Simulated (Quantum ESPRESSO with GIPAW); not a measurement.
# Core and valence shares of the titanium NMR shielding in rutile TiO₂ from Lamb's formula

A magnetic resonance experiment on titanium records the field at the nucleus, which differs from the applied field by the shielding $\sigma$. To read chemistry from that number, one must know how much of it comes from inner shells that take no part in bonding. We estimate this core share for Ti in rutile, where six oxygen neighbours surround the metal, and obtain the valence share by subtraction.

## Lamb's formula

A field $\mathbf B$ sets a spherical electron cloud in Larmor rotation with $\boldsymbol\omega=e\mathbf B/2m$. The current density is $\mathbf j=-e\,n(r)\,\boldsymbol\omega\times\mathbf r$, and by Biot and Savart its field at the nucleus is

$$\mathbf B_{\rm ind}=\frac{\mu_0}{4\pi}\int\frac{\mathbf r\times\mathbf j}{r^3}\,d^3r .$$

The average of $\mathbf r\times(\boldsymbol\omega\times\mathbf r)$ over directions is $\tfrac23 r^2\boldsymbol\omega$. With $\sigma=-B_{\rm ind}/B$ this gives

$$\sigma=\frac{\mu_0}{4\pi}\frac{e^2}{3m}\sum_i\left\langle\frac1r\right\rangle_i=\frac{\alpha^2}{3}\sum_i\left\langle\frac{a_0}{r}\right\rangle_i ,\qquad \alpha=\frac{e^2}{4\pi\varepsilon_0\hbar c}.$$

The first approximation is to treat the core as closed, spherical shells. Rotation about their own nucleus leaves such shells unchanged, so the field mixes in no empty states and there is no paramagnetic term.

The second approximation is the choice of orbital. For a Slater function $r^{n^*-1}e^{-\zeta r}$ with $\zeta=(Z-S)/(n^*a_0)$, the radial integrals give $\langle1/r\rangle=\zeta/n^*$, hence

$$\left\langle\frac{a_0}{r}\right\rangle=\frac{Z-S}{n^{*2}} .$$

## The core of titanium

| quantity | symbol | value | unit | origin |
| --- | --- | --- | --- | --- |
| nuclear charge of Ti | $Z$ | 22 | – | periodic table |
| total isotropic shielding at this site | $\sigma_{tot}$ | −194.79 | ppm | computed [1] |

[1] Computed: Quantum ESPRESSO with GIPAW, PBEsol, k mesh 6×6×9, GIPAW, scalar-relativistic, structure relaxed in this work, starting from the measured cell.

Constants: $e$ = 1.6022×10⁻¹⁹ C; $c$ = 2.9979×10⁸ m/s; $\hbar$ = 1.0546×10⁻³⁴ J s; $\varepsilon_0$ = 8.8542×10⁻¹² F/m.

The total shielding in the table is a computed value. The starting structure for that calculation came from the Crystallography Open Database.

The denominator of $\alpha$ is $4\pi\varepsilon_0\hbar c=3.518\times10^{-36}\ \mathrm{C^2}$, so that $\alpha$ has no unit, as it should. The prefactor is

$$\frac{\alpha^2}{3}=\frac13\left(\frac{(1.6022\times10^{-19}\ \mathrm C)^2}{3.518\times10^{-36}\ \mathrm{C^2}}\right)^2\times10^6\ \mathrm{ppm}=17.75\ \mathrm{ppm}.$$

The core is the set of shells that the full calculation also keeps frozen. Their screening constants follow from Slater's rules.

Core shells of the Ti dataset and Slater screening in the neutral atom; Slater's rules: 0.35 for each other electron of the group (0.30 in 1s); for s and p, 0.85 for the shell below and 1.00 for deeper ones; for d and f, 1.00 for all groups before; n* = 1, 2, 3, 3.7, 4.0, 4.2 (Slater's rules, model):

| group | electrons | screening S | n* |
| --- | --- | --- | --- |
| 1s | 2 | 0.3000 | 1 |
| 2s2p | 8 | 4.150 | 2 |

For the two groups we find

$$u_1=2\times\frac{22-0.3000}{1^2}=43.40,\qquad u_2=8\times\frac{22-4.150}{2^2}=35.70,$$

and the core shielding is

$$\sigma_{core}=17.75\ \mathrm{ppm}\times(43.40+35.70)=1404\ \mathrm{ppm}.$$

The two 1s electrons supply more than half of it:

$$f_{1s}=\frac{43.40\times17.75}{1404}\times100\,\%=54.9\,\%.$$

If they saw the bare nucleus, the core shielding would hardly change:

$$\sigma_{core}^{bare}=1404\ \mathrm{ppm}+17.75\ \mathrm{ppm}\times2\times0.3000=1415\ \mathrm{ppm}.$$

Screening matters more in the second shell, where it removes about a tenth of the total core value. The sensitivity to $S$ is nevertheless the same for both groups, because the number of electrons divided by $n^{*2}$ is 2 in each. One unit of $S$ costs about 36 ppm.

## What is left to the valence electrons

Subtracting the core from the computed total gives

$$\sigma_{val}=-194.79\ \mathrm{ppm}-1404\ \mathrm{ppm}=-1599\ \mathrm{ppm}.$$

The valence electrons therefore more than cancel the core, and the field at the nucleus is slightly stronger than the applied one.

| step | symbol | value | unit |
| --- | --- | --- | --- |
| prefactor α²/3, with α = e²/(4πε₀ħc) | $\alpha^2/3$ | 17.75 | ppm |
| Σ⟨a₀/r⟩ of the 1s group | $u_1$ | 43.40 | – |
| Σ⟨a₀/r⟩ of the 2s2p group | $u_2$ | 35.70 | – |
| core shielding | $\sigma_{core}$ | 1404 | ppm |
| share of the 1s pair | $f_{1s}$ | 54.9 | % |
| core shielding if the 1s pair saw the bare nucleus, to show how little screening matters there | $\sigma_{core}^{bare}$ | 1415 | ppm |
| valence part, total less core | $\sigma_{val}$ | −1599 | ppm |

| quantity | by hand | reference | unit | hand value less reference |
| --- | --- | --- | --- | --- |
| core shielding | 1404 | 1408 (a) | ppm | −4.0 (−0.3 %) |
| valence part | −1599 | −1603 (b) | ppm | +4.0 |

(a) Full calculation: Quantum ESPRESSO with GIPAW, PBEsol, k mesh 6×6×9, GIPAW, scalar-relativistic, structure relaxed in this work, starting from the measured cell, core part, from the DFT core density of the free atom.

(b) Full calculation: Quantum ESPRESSO with GIPAW, PBEsol, k mesh 6×6×9, GIPAW, scalar-relativistic, structure relaxed in this work, starting from the measured cell, total less core part.

## Reading the comparison

The core reference applies to a free-atom DFT core density, so the comparison tests the Slater orbitals. The estimate is low by 4 ppm, which corresponds to a change of only about 0.1 in one screening constant. Slater's rules are not that accurate, so part of the closeness is luck.

Relativity points the same way. The reference run is scalar-relativistic and our orbitals are not. Contraction of the 1s shell should raise its $\langle1/r\rangle$ by roughly 1 %, or some 8 ppm. This has the right sign but is larger than the miss, which suggests a partly compensating error in the screening. That last step is a conjecture.

Crude orbitals do well here because $\langle1/r\rangle$ measures the attraction energy to the nucleus, which Slater's effective charges represent well. They would not serve for $\langle r^2\rangle$ or $\langle1/r^3\rangle$.

The valence line of the comparison is not a second test. Both of its values start from the same computed total, so the core difference returns with its sign reversed.

## Inside the valence part

For reference: the program's split of the valence part (computed: Quantum ESPRESSO with GIPAW, PBEsol, k mesh 6×6×9, GIPAW, scalar-relativistic, structure relaxed in this work, starting from the measured cell):

| term | ppm |
| --- | --- |
| smooth (bare) current | −231.3 |
| diamagnetic reconstruction | 13.95 |
| paramagnetic reconstruction, all terms | −1386 |
| macroscopic term (switched off in the run) | 0 |

The paramagnetic reconstruction, which restores the true orbitals close to the nucleus, makes up about 86 % of the valence part. The physical source is the mixing by the field of occupied states, mainly oxygen 2p with some titanium 3d character, with empty titanium 3d states. The smooth current contains both diamagnetic and paramagnetic contributions, so the rows do not separate the two mechanisms cleanly.

Two cautions apply to the valence value.

- **The border is a convention.** Titanium's 3s and 3p shells are also closed, but here they count as valence. By Lamb's formula their eight electrons, each with $\langle a_0/r\rangle$ slightly above 1, carry a diamagnetic share of between one and two hundred ppm. Moving them into the core would make the remaining valence part more negative by that amount.
- **The total is a small remainder of two large terms.** An error of 5 % in the valence part would be roughly 80 ppm, or about 40 % of the total. PBEsol makes the band gap of rutile too small. Since the energy separations stand in the denominators of the mixing, this by itself should make the paramagnetic term too large in size.

The total also omits the macroscopic term, which depends on the shape of the sample and would have to be considered in a comparison with a measured absolute shielding.

## Rule of thumb

For a core of 1s, 2s and 2p, the two group sums combine to $2(Z-0.30)+2(Z-4.15)$, so

$$\sigma_{core}\approx17.75\ \mathrm{ppm}\times(4Z-8.9).$$

Titanium supports this rule to better than 1 %. It holds only for this choice of core, and it will fall increasingly short in heavier atoms as relativistic contraction grows. It says nothing about chemical shifts: the frozen core is the same in every compound and cancels, so the differences between titanium compounds must come from the valence part.

Measured cost of this study's runs, whether or not they are used above (PBEsol, TiO2, 6 atoms), all on 4 MPI ranks of Arm Neoverse V1, shared host:

| program | run | k-mesh | cutoff | runs | wall time |
| --- | --- | --- | --- | --- | --- |
| Quantum ESPRESSO's pw.x | SCF | 4×4×6 | 60 Ry | 1 | 51 s |
| Quantum ESPRESSO's pw.x | relaxation of atoms | 5×5×8 | 50 Ry | 1 | 1.9 min |
| Quantum ESPRESSO's pw.x | SCF | 6×6×9 | 60 Ry | 3 | 2.8 to 4 min each |
| Quantum ESPRESSO's gipaw.x | NMR shieldings | 6×6×9 | 60 Ry | 1 | 15 min |
| Quantum ESPRESSO's pw.x | relaxation of atoms | 6×6×9 | 50 Ry | 2 | 2.6 to 3.2 min each |

Each time is that of one step. Some steps read the files of earlier runs, which need not all be listed here.

[This study's Quantum ESPRESSO runs used a patched development version (8.0dev).]
